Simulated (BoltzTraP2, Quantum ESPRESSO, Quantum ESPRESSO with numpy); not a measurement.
# BP: |S| of electrons against n = N_ionised, fitted and tested on a withheld row

System: BP, 1 B and 1 P in the cell, space group F-43m. Cell as run: a = 3.209, b = 3.209, c = 3.209 Å, angles 60.0, 60.0, 60.0°, 2 atoms. From the study “BP: polar coupling, polarons and model mobilities”.

Method: DFT LDA, scalar-relativistic, plane waves, PseudoDojo norm-conserving pseudopotentials (Quantum ESPRESSO 7.5). Settings shared by all rows: cutoff 76 Ry, fixed occupations. The relaxation-time mobilities include in-scattering, computed again from the inputs after a first pass without it. Two models stand side by side: the polaron model dresses the carrier and counts polar modes alone, while the relaxation-time model keeps the bare mass and adds acoustic and impurity scattering, so their mobilities need not agree. Hellwarth's formula also reads low where kT is well under the phonon energy, by about 3kT/2ħω. These are closed-form models on parabolic, isotropic bands, good for trends.

Parabolic valleys; elastic rates added, polar scattering with in-scattering (Rode's ladder).

Results; the value marked ? is withheld:

```csv
n = N_ionised (cm⁻³),|S| of electrons (μV/K)
1.000e15,1083
1.000e16,?
1.000e17,736
1.000e18,572
1.000e19,371
1.000e20,154
```

Q: Choose a law, fit it, and give the withheld |S| of electrons (n = N_ionised = 1.000e16 cm⁻³).

**Law.** For a non-degenerate semiconductor the Seebeck coefficient moves by (k/e) ln 10 = 198 μV/K for each decade of carriers, a straight line in log10 n. Only rows with |S| over 200 μV/K (a picked bound, near the onset of degeneracy) and past any maximum of |S| are used. In symbols, S = c0 + c1 log10 n, with |S| of electrons in μV/K.

**Fit.** Least squares on 4 rows: the means are 17.25 for log10 n and 690.5 for the value; the sums about the means are Sxx = 8.75 and Sxy = -1542.5. So c1 = Sxy/Sxx = -176.29 and c0 = 690.5 − c1 × 17.25 = 3731.43.

```csv
n = N_ionised (cm⁻³),log10 n,computed,fit,computed − fit
1.000e15,15,1083,1087.1,-4.1
1.000e17,17,736,734.5,1.5
1.000e18,18,572,558.2,13.8
1.000e19,19,371,381.9,-10.9
```

The slope is -176 μV/K a decade, 89 % of the non-degenerate 198.

**Prediction.** At n = N_ionised = 1.000e16 cm⁻³, log10 n = 16, so the law predicts 910.8 μV/K. The computed value is 902 μV/K, 8.8 below the prediction (1.0 % of it). The row lies between fitted rows, so this is an interpolation. The miss is about equal to the rms residual of the fit, 9.1.

Measured cost of this study's runs, whether or not they are used above (LDA, BP, 2 atoms), on shared hosts:

| program | run | k-mesh | cutoff | dense mesh | hardware | runs | wall time |
| --- | --- | --- | --- | --- | --- | --- | --- |
| Quantum ESPRESSO's pw.x | SCF | 6×6×6 | 76 Ry | – | 8 MPI ranks of Arm Neoverse V1 | 1 | 1.3 s |
| Quantum ESPRESSO's pw.x | SCF | 10×10×10 | 76 Ry | – | 8 MPI ranks of Arm Neoverse V1 | 1 | 2.7 s |
| Quantum ESPRESSO's pw.x | states at fixed density | 24×24×24 | 76 Ry | 24×24×24 | 8 MPI ranks of Arm Neoverse V1 | 1 | 17 s |
| Quantum ESPRESSO's pw.x | bands at fixed density | – | 76 Ry | – | 8 MPI ranks of Arm Neoverse V1 | 9 | 1.1 to 6.2 s each |
| BoltzTraP2 | BoltzTraP2 interpolation and integration | – | – | 24×24×24 | 8 threads of Arm Neoverse V1 | 1 | 12 s |
| Quantum ESPRESSO's pw.x | SCF | 8×8×8 | 76 Ry | – | 8 MPI ranks of Arm Neoverse V1 | 4 | 1.8 to 2.9 s each |
| Quantum ESPRESSO's pw.x | relaxation of atoms | 8×8×8 | 76 Ry | – | 8 MPI ranks of Arm Neoverse V1 | 2 | 6.3 to 6.5 s each |
| Quantum ESPRESSO's ph.x | phonons by linear response | 10×10×10 | 76 Ry | – | 8 MPI ranks of Arm Neoverse V1 | 1 | 20 s |
| Quantum ESPRESSO's dynmat.x | zone-centre modes, IR and Raman | 10×10×10 | 76 Ry | – | 1 thread of Arm Neoverse V1 | 2 | 0.45 s each |

Each time is that of one step. Some steps read the files of earlier runs, which need not all be listed here.

[Launcher and loader lines and one remark on files are left out of these logs.]

[Logs are printed without paths, hosts, clocks, repeated set-up lines and the standing remarks that a program may print on its own settings, such as how far it seeks lower states.]

[Hosts, paths, dates, database ids (printed as entryN), source tags and the programs' standing remarks are cut or masked in the printed files.]
